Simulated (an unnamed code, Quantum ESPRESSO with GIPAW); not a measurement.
**Shieldings and field gradients in KH2N**

What would the 1H NMR spectrum of KH2N look like, and which site gives which line?

Calculated with Quantum ESPRESSO with GIPAW 8.0dev (patched build); DFT, PBEsol, plane-wave PAW (pslibrary 1.0.0 recipes), scalar-relativistic, GIPAW; a patched development version of the program.

## (1) The starting structure

The structure is monoclinic, space group P2_1/m (No. 11). The conventional cell has a = 4.586 Å, b = 3.904 Å, c = 6.223 Å, α = 90.00°, β = 95.80°, γ = 90.00°. K has 6 N at 2.76 to 3.48 Å and 8 H at 2.78 to 3.52 Å nearest. N has 6 H at 1.04 to 3.18 Å and 6 K at 2.76 to 3.48 Å nearest. Nearest to H lie 1 N at 1.04 Å and 3 H at 1.59 to 2.33 Å and 3 K at 2.78 to 2.96 Å. Farther neighbours and most contacts between anions are not listed.

The cell is an entry of the Crystallography Open Database; it need not be the form that is stable at ambient conditions.

This structure had its atoms relaxed beforehand (DFT, PBEsol-D3(BJ), plane-wave PAW, default files (PAW set soft_2), scalar-relativistic, the unnamed code), starting from the database entry, since shieldings follow bond lengths closely.

## (2) The SCF step

The shielding is a linear response of the occupied states, which this run provides. It is converged far beyond what an energy needs, since the response uses the wavefunctions themselves. No empty states are asked for: the response is solved without them. The mesh has a spacing of 0.23 Å⁻¹ at most. The PAW files were made with ld1.x from the pslibrary 1.0.0 recipes, with GIPAW reconstruction switched on.

The input, scf.in:

```
&control
  calculation = 'scf'
  prefix = 'x'
  outdir = './tmp/'
  pseudo_dir = './'
/
&system
  ibrav = 0
  nat = 8
  ntyp = 3
  ecutwfc = 55
  ecutrho = 340
  nbnd = 16
/
&electrons
  conv_thr = 1.0d-10
  mixing_beta = 0.7
  electron_maxstep = 100
/
ATOMIC_SPECIES
  K 39.098 K.pbesol-spn-kjpaw_psl.1.0.0-gipaw.UPF
  N 14.007 N.pbesol-n-kjpaw_psl.1.0.0-gipaw.UPF
  H 1.008 H.pbesol-kjpaw_psl.1.0.0-gipaw.UPF
CELL_PARAMETERS angstrom
  4.58600000 0.00000000 0.00000000
  0.00000000 3.90400000 0.00000000
  -0.62887334 0.00000000 6.19114265
ATOMIC_POSITIONS crystal
  K 0.78230819 0.75000000 0.68829523
  K 0.21769181 0.25000000 0.31170477
  N 0.71955928 0.75000000 0.24170716
  N 0.28044072 0.25000000 0.75829284
  H 0.30887120 0.45341569 0.86514126
  H 0.69112880 0.95341569 0.13485874
  H 0.69112880 0.54658431 0.13485874
  H 0.30887120 0.04658431 0.86514126
K_POINTS automatic
  6 7 5 0 0 0
```

Started as:

```
$ mpirun -np 4 pw.x -nk 4 -in scf.in > scf.out
```

The program printed:

```text
[...]
as large as its charge; the limit is 4.5
     Functions over the limit replaced by smooth ones with the moment of the charge, as mend_augmentation asks: 2
     This moves results (see INPUT_PW). Waves and levels in the save fit builds from 8.0dev_s219 on
     using ibrav=0 with symmetry is DISCOURAGED, use correct ibrav instead

     bravais-lattice index     =            0
     lattice parameter (alat)  =       8.6663  a.u.
     unit-cell volume          =     748.0167 (a.u.)^3
     number of atoms/cell      =            8
     number of atomic types    =            3
     number of electrons       =        32.00
     number of Kohn-Sham states=           16
     kinetic-energy cutoff     =      55.0000  Ry
     charge density cutoff     =     340.0000  Ry
     scf convergence threshold =      1.0E-10
     mixing beta               =       0.7000
     number of iterations used =            8  plain     mixing
     Exchange-correlation= SLA-PW-PSX-PSC
                           (   1   4  10   8   0   0   0)
[...]
K                 9.00    39.09800     K ( 1.00)
     N                 5.00    14.00700     N ( 1.00)
     H                 1.00     1.00800     H ( 1.00)

      4 Sym. Ops., with inversion, found ( 2 have fractional translation)
[...]
number of k points=    64
[...]
Dense  grid:    79287 G-vectors     FFT dimensions: (  54,  48,  72)

     Smooth grid:    41251 G-vectors     FFT dimensions: (  45,  36,  60)

     Check: negative core charge=   -0.000004

     Initial potential from superposition of free atoms

     starting charge      31.9628, renormalised to      32.0000
     Starting wfcs are   28 randomized atomic wfcs

     Self-consistent Calculation

     iteration #  1     ecut=    55.00 Ry     beta= 0.70
     Davidson diagonalization with overlap
     ethr =  1.00E-02,  avg # of iterations =  2.0

     total energy              =    -282.38258547 Ry
     estimated scf accuracy    <       1.68847294 Ry

     iteration #  2     ecut=    55.00 Ry     beta= 0.70
     Davidson diagonalization with overlap
     ethr =  5.28E-03,  avg # of iterations =  3.8

     total energy              =    -282.64843027 Ry
     estimated scf accuracy    <       2.80108731 Ry

     iteration #  3     ecut=    55.00 Ry     beta= 0.70
     Davidson diagonalization with overlap
     ethr =  5.28E-03,  avg # of iterations =  2.5

     total energy              =    -283.16272546 Ry
     estimated scf accuracy    <       0.01480358 Ry

[...]
total energy              =    -283.17224365 Ry
[...]
iteration # 12     ecut=    55.00 Ry     beta= 0.70
     Davidson diagonalization with overlap
     ethr =  3.45E-11,  avg # of iterations =  3.0

     total energy              =    -283.17224365 Ry
     estimated scf accuracy    <          3.4E-09 Ry

     iteration # 13     ecut=    55.00 Ry     beta= 0.70
     Davidson diagonalization with overlap
     ethr =  1.08E-11,  avg # of iterations =  2.0

     End of self-consistent calculation
     [one-electron energies left out]

!    total energy              =    -283.17224365 Ry
     total all-electron energy =     -2628.351506 Ry
     estimated scf accuracy    <          7.8E-11 Ry

     The total energy is the sum of the following terms:
     one-electron contribution =     -61.17491510 Ry
     hartree contribution      =      41.95287906 Ry
     xc contribution           =     -36.49248955 Ry
     ewald contribution        =    -104.41495895 Ry
     one-center paw contrib.   =    -123.04275910 Ry

     convergence has been achieved in  13 iterations
[...]
JOB DONE.
```

It converged in 13 cycles to an estimated accuracy of 8e-11 Ry, on 64 irreducible k-points.

## (3) Magnetic response

The job finds the current that a weak uniform field induces (applied as a long wave, q_gipaw) and the field that this current makes at each nucleus. On atoms with p or d valence electrons much of the paramagnetic part arises close to the nucleus, where the PAW partial waves rebuild the true states. pawproj makes the reconstruction use the PAW data sets' own projectors.

The input, nmr.in:

```
&inputgipaw
  job = 'nmr'
  prefix = 'x'
  tmp_dir = './tmp/'
  restart_mode = 'from_scratch'
  verbosity = 'low'
  q_gipaw = 0.01
  spline_ps = .true.
  conv_threshold = 1.0d-11
  use_nmr_macroscopic_shape = .false.
  pawproj(1) = .true.
  pawproj(2) = .true.
  pawproj(3) = .true.
/
```

Started as:

```
$ mpirun -np 4 gipaw.x -in nmr.in > nmr.out
```

The program printed:

```text
[banner, memory and clock lines left out]
[a note of our patched build left out]

     Parallelizing q-star over 1 images

     IMPORTANT: XC functional enforced from input :
     Exchange-correlation= PBESOL
                           (   1   4  10   8   0   0   0)
     Any further DFT definition will be discarded
     Please, verify this is what you really want

     In N.pbesol-n-kjpaw_psl.1.0.0-gipaw.UPF the largest augmentation function (projectors 1 and 4, L = 1) is 9.4 times
     as large as its charge; the limit is 4.5
     Functions over the limit replaced by smooth ones with the moment of the charge, as in the saved run: 2

     Check: negative core charge=   -0.000004
[...]
projs nearly linearly dependent: l=0  n1,n2= 1, 2  s=  0.99583929
[...]
projs nearly linearly dependent: l=0  n1,n2= 1, 2  s=  0.99970544
[...]
alpha_pv=     58.2439 eV

     spline_ps is .false., expect some extrapolation errors

     q-space interpolation up to    66.00 Rydberg

     GIPAW job: nmr
     NMR macroscopic correction: no
[...]
Computing the magnetic susceptibility     isolve=0    ethr=  0.1000E-10
     Starting from scratch
     k-point #    1 of    64      pool #  1
[...]
End of magnetic susceptibility calculation

     f-sum rule (1st term):
           -32.9364          0.0000         -0.0025
             0.0000        -32.9980          0.0000
            -0.0025          0.0000        -32.9630

     f-sum rule (2nd term):
            -0.4261          0.0000          0.0025
             0.0000         -0.3616          0.0000
             0.0025          0.0000         -0.3967

     f-sum rule (should be   -33.3574):
           -33.3626          0.0000         -0.0000
             0.0000        -33.3597          0.0000
             0.0000          0.0000        -33.3597

[... susceptibilities left out ...]
     Contributions to the NMR chemical shifts: -------------------------------

     Macroscopic shape contribution in ppm:                    0.00
             0.0000          0.0000          0.0000
             0.0000          0.0000          0.0000
             0.0000          0.0000          0.0000

     Core contribution in ppm:

     Atom  1  K   pos: (  0.687923  0.638465  0.929205)  core sigma:        1192.38
     Atom  2  K   pos: (  0.174948  0.212822  0.420804)  core sigma:        1192.38
     Atom  3  N   pos: (  0.686414  0.638465  0.326307)  core sigma:         235.22
     Atom  4  N   pos: (  0.176457  0.212822  1.023702)  core sigma:         235.22
     Atom  5  H   pos: (  0.190235  0.385987  1.167949)  core sigma:           0.00
     Atom  6  H   pos: (  0.672636  0.811630  0.182061)  core sigma:           0.00
     Atom  7  H   pos: (  0.672636  0.465300  0.182061)  core sigma:           0.00
     Atom  8  H   pos: (  0.190235  0.039657  1.167949)  core sigma:           0.00

     Bare contribution in ppm:

     Atom  1  K   pos: (  0.687923  0.638465  0.929205)  bare sigma:         112.35
[...]
Atom  2  K   pos: (  0.174948  0.212822  0.420804)  bare sigma:         112.35
[...]
Atom  3  N   pos: (  0.686414  0.638465  0.326307)  bare sigma:          33.95
[...]
Atom  4  N   pos: (  0.176457  0.212822  1.023702)  bare sigma:          33.95
[...]
Atom  5  H   pos: (  0.190235  0.385987  1.167949)  bare sigma:          24.65
[...]
Atom  6  H   pos: (  0.672636  0.811630  0.182061)  bare sigma:          24.65
[...]
Atom  7  H   pos: (  0.672636  0.465300  0.182061)  bare sigma:          24.65
[...]
Atom  8  H   pos: (  0.190235  0.039657  1.167949)  bare sigma:          24.65
[...]
Diamagnetic contribution in ppm:

     Atom  1  K   pos: (  0.687923  0.638465  0.929205)  dia sigma:          -3.55
[...]
Atom  2  K   pos: (  0.174948  0.212822  0.420804)  dia sigma:          -3.55
[...]
Atom  3  N   pos: (  0.686414  0.638465  0.326307)  dia sigma:           6.40
[...]
Atom  4  N   pos: (  0.176457  0.212822  1.023702)  dia sigma:           6.40
[...]
Atom  5  H   pos: (  0.190235  0.385987  1.167949)  dia sigma:           1.08
[...]
Atom  6  H   pos: (  0.672636  0.811630  0.182061)  dia sigma:           1.08
[...]
Atom  7  H   pos: (  0.672636  0.465300  0.182061)  dia sigma:           1.08
[...]
Atom  8  H   pos: (  0.190235  0.039657  1.167949)  dia sigma:           1.08
[...]
Paramagnetic contribution in ppm:

     Atom  1  K   pos: (  0.687923  0.638465  0.929205)  para sigma:        -285.98
[...]
Atom  2  K   pos: (  0.174948  0.212822  0.420804)  para sigma:        -285.98
[...]
Atom  3  N   pos: (  0.686414  0.638465  0.326307)  para sigma:         -35.57
[...]
Atom  4  N   pos: (  0.176457  0.212822  1.023702)  para sigma:         -35.57
[...]
Atom  5  H   pos: (  0.190235  0.385987  1.167949)  para sigma:           0.00
[...]
Atom  6  H   pos: (  0.672636  0.811630  0.182061)  para sigma:           0.00
[...]
Atom  7  H   pos: (  0.672636  0.465300  0.182061)  para sigma:           0.00
[...]
Atom  8  H   pos: (  0.190235  0.039657  1.167949)  para sigma:           0.00
[...]
Paramagnetic US occ-occ contribution in ppm:

     Atom  1  K   pos: (  0.687923  0.638465  0.929205)  para_oo sigma:          -0.57
[...]
Atom  2  K   pos: (  0.174948  0.212822  0.420804)  para_oo sigma:          -0.57
[...]
Atom  3  N   pos: (  0.686414  0.638465  0.326307)  para_oo sigma:           0.03
[...]
Atom  4  N   pos: (  0.176457  0.212822  1.023702)  para_oo sigma:           0.03
[...]
Atom  5  H   pos: (  0.190235  0.385987  1.167949)  para_oo sigma:           0.00
[...]
Atom  6  H   pos: (  0.672636  0.811630  0.182061)  para_oo sigma:           0.00
[...]
Atom  7  H   pos: (  0.672636  0.465300  0.182061)  para_oo sigma:           0.00
[...]
Atom  8  H   pos: (  0.190235  0.039657  1.167949)  para_oo sigma:           0.00
[...]
Paramagnetic US L_R Q_R contribution in ppm:

     Atom  1  K   pos: (  0.687923  0.638465  0.929205)  para_lq sigma:         106.57
[...]
Atom  2  K   pos: (  0.174948  0.212822  0.420804)  para_lq sigma:         106.57
[...]
Atom  3  N   pos: (  0.686414  0.638465  0.326307)  para_lq sigma:         -54.50
[...]
Atom  4  N   pos: (  0.176457  0.212822  1.023702)  para_lq sigma:         -54.50
[...]
Atom  5  H   pos: (  0.190235  0.385987  1.167949)  para_lq sigma:           0.00
[...]
Atom  6  H   pos: (  0.672636  0.811630  0.182061)  para_lq sigma:           0.00
[...]
Atom  7  H   pos: (  0.672636  0.465300  0.182061)  para_lq sigma:           0.00
[...]
Atom  8  H   pos: (  0.190235  0.039657  1.167949)  para_lq sigma:           0.00
[...]
Total NMR chemical shifts in ppm: ---------------------------------------
     (adopting the Simpson convention for anisotropy and asymmetry)-----------

     Atom  1  K   pos: (  0.687923  0.638465  0.929205)  Total sigma:        1121.20
          1113.6599          0.0000          0.2196
            -0.0000       1111.2764         -0.0000
             0.2720         -0.0000       1138.6510

     K       1    anisotropy:     26.19    eta:    0.1364
[...]
Atom  2  K   pos: (  0.174948  0.212822  0.420804)  Total sigma:        1121.20
[... its tensor is left out ...]
     Atom  3  N   pos: (  0.686414  0.638465  0.326307)  Total sigma:         185.53
           196.4185         -0.0000          5.1723
             0.0000        177.1191          0.0000
             4.0810         -0.0000        183.0378

     N       3    anisotropy:     18.51    eta:    0.3627
[...]
Atom  4  N   pos: (  0.176457  0.212822  1.023702)  Total sigma:         185.53
[... its tensor is left out ...]
     Atom  5  H   pos: (  0.190235  0.385987  1.167949)  Total sigma:          25.73
            21.6119          1.0231          0.9667
             0.5440         29.3588          2.2539
             1.0727          5.2561         26.2158

     H       5    anisotropy:      9.41    eta:    0.3816
[...]
Atom  6  H   pos: (  0.672636  0.811630  0.182061)  Total sigma:          25.73
[... its tensor is left out ...]
     Atom  7  H   pos: (  0.672636  0.465300  0.182061)  Total sigma:          25.73
[... its tensor is left out ...]
     Atom  8  H   pos: (  0.190235  0.039657  1.167949)  Total sigma:          25.73
[... its tensor is left out ...]
```

The f-sum rule is met to 0.0052 of 33.4 (0.02 %). Converged shieldings require that this miss be small, but a small miss does not prove them. This build smooths some augmentation functions of the files as it reads them, which, it says, moves results; by how much was not measured here.

From the symmetric part of each tensor, with principal values σ11 ≤ σ22 ≤ σ33: σ_iso is their mean, the span is σ33 − σ11 and the skew 3(σ_iso − σ22)/span. (gipaw.x prints an anisotropy in another convention.)

```csv
site,atom no.,atoms in cell,σ_iso (ppm),span (ppm),skew
K,1,2,1121.2,27.4,0.83
N,3,2,185.5,20.7,0.57
H,5,4,25.73,10.60,0.55
```

The macroscopic shape term is switched off. For a spherical sample the valence susceptibility of this run would add about 8 ppm to every site, a rough estimate, since the susceptibility converges slowly and lacks part of the PAW terms. Differences within the crystal don't depend on it, but shieldings of different compounds can't be compared to better than a few ppm without it.

In this run the largest span is that of K (site symmetry m), with principal values 1111.3, 1113.7 and 1138.7 ppm. On H the most shielded direction lies 7° off its short bond to N.

## (4) Field gradients

2H, 14N and 39K have a quadrupole moment, which couples to the field gradient and broadens the lines. The gradient is a property of the ground-state density and needs no response; it is taken from a second code that counts the whole PAW charge. C_Q = eQV_zz/h, with Q = 0.00285783 barn for 2H, 0.02044 barn for 14N, 0.0603 barn for 39K.

This step: DFT, PBEsol, plane-wave PAW, default files (PAW set soft_2), scalar-relativistic, field gradients (unnamed code), on the same atoms.

The input, input.yaml:

```yaml
crystal:
  lattice:
    - [4.586, 0.0, 0.0]
    - [0.0, 3.904, 0.0]
    - [-0.6288733374, 0.0, 6.191142651]
  atoms:
    - { symbol: K, position: [0.7823081916, 0.75, 0.6882952258] }
    - { symbol: K, position: [0.2176918084, 0.25, 0.3117047742] }
    - { symbol: "N", position: [0.7195592846, 0.75, 0.2417071561] }
    - { symbol: "N", position: [0.2804407154, 0.25, 0.7582928439] }
    - { symbol: H, position: [0.308871202, 0.4534156922, 0.8651412592] }
    - { symbol: H, position: [0.691128798, 0.9534156922, 0.1348587408] }
    - { symbol: H, position: [0.691128798, 0.5465843078, 0.1348587408] }
    - { symbol: H, position: [0.308871202, 0.0465843078, 0.8651412592] }
kpoints:
  mp_grid: { grid: [6, 7, 5] }
scf:
  occupations: { method: fixed }
hamiltonian:
  xc: pbesol
output:
  forces: false
  stress: false
  efg:
    quadrupole_moments_barn: { K: 0.0603, "N": 0.02044, H: 0.00285783 }
```

Started as:

```
$ dft run input.yaml --threads 4 --pin off --max-ram 8192MiB --backend cpu --events-out ev --progress --plain --runs-dir out
```

The program printed:

```text
[... set-up, SCF cycles and energies left out ...]
--- PAW observables at the nuclei: V_zz in 10²¹ V/m², potentials from the cell's mean, atoms counted from 1 ---
  atom   1  K  V_zz =    +0.568056   η = 0.3619   by run symmetry: allowed   C_q = +0.8283 MHz
  atom   2  K  V_zz =    +0.568056   η = 0.3619   by run symmetry: allowed   C_q = +0.8283 MHz
  atom   3  N  V_zz =    -7.019858   η = 0.7870   by run symmetry: allowed   C_q = -3.4695 MHz
  atom   4  N  V_zz =    -7.019858   η = 0.7870   by run symmetry: allowed   C_q = -3.4695 MHz
  atom   5  H  V_zz =    +3.608153   η = 0.1203   by run symmetry: allowed   C_q = +0.2493 MHz
  atom   6  H  V_zz =    +3.608153   η = 0.1203   by run symmetry: allowed   C_q = +0.2493 MHz
  atom   7  H  V_zz =    +3.608153   η = 0.1203   by run symmetry: allowed   C_q = +0.2493 MHz
  atom   8  H  V_zz =    +3.608153   η = 0.1203   by run symmetry: allowed   C_q = +0.2493 MHz
[the lines on potentials at the nuclei are left out]
```

Run time: 0.98 s. Hardware: 4 threads; peak memory 0.5 GiB; 3.1 s of CPU time.

gipaw.x (job efg) gives them too; on PAW files it lacks the augmentation charge of neighbouring atoms. V_zz in 10²¹ V/m²:

```csv
site,unnamed code,gipaw.x,"η_Q, first","η_Q, second"
K,0.568,0.581,0.36,0.27
N,-7.020,-6.892,0.79,0.78
H,3.608,3.809,0.12,0.12
```

Gradients over 0.05 agree within 6 %.

Among nuclei of half-integer spin the second-order effect is largest for 39K on K (spin 3/2, C_Q 0.83 MHz): at 9.4 T it moves the centre of gravity of the MAS line by -51 ppm from δ_iso, and by a quarter of that at twice the field, by δ_Q = −(3/40)(C_Q/ν0)²(1 + η²/3)[I(I+1) − 3/4]/[I²(2I−1)²] × 10⁶ ppm with ν0 = 18.7 MHz.

(Continued in part 2 of 2.)

[Banner, clock, file and message-heading lines were taken out of the pw.x and gipaw.x logs.]

[Logs are printed without paths, hosts, clocks, repeated set-up lines and the standing remarks that a program may print on its own settings, such as how far it seeks lower states.]

[Hosts, paths, dates, database ids (printed as entryN), source tags and the programs' standing remarks are cut or masked in the printed files.]

[Where no reference line passes its bar on scatter, no shift is given, so a measured shift of this compound may stand uncompared.]
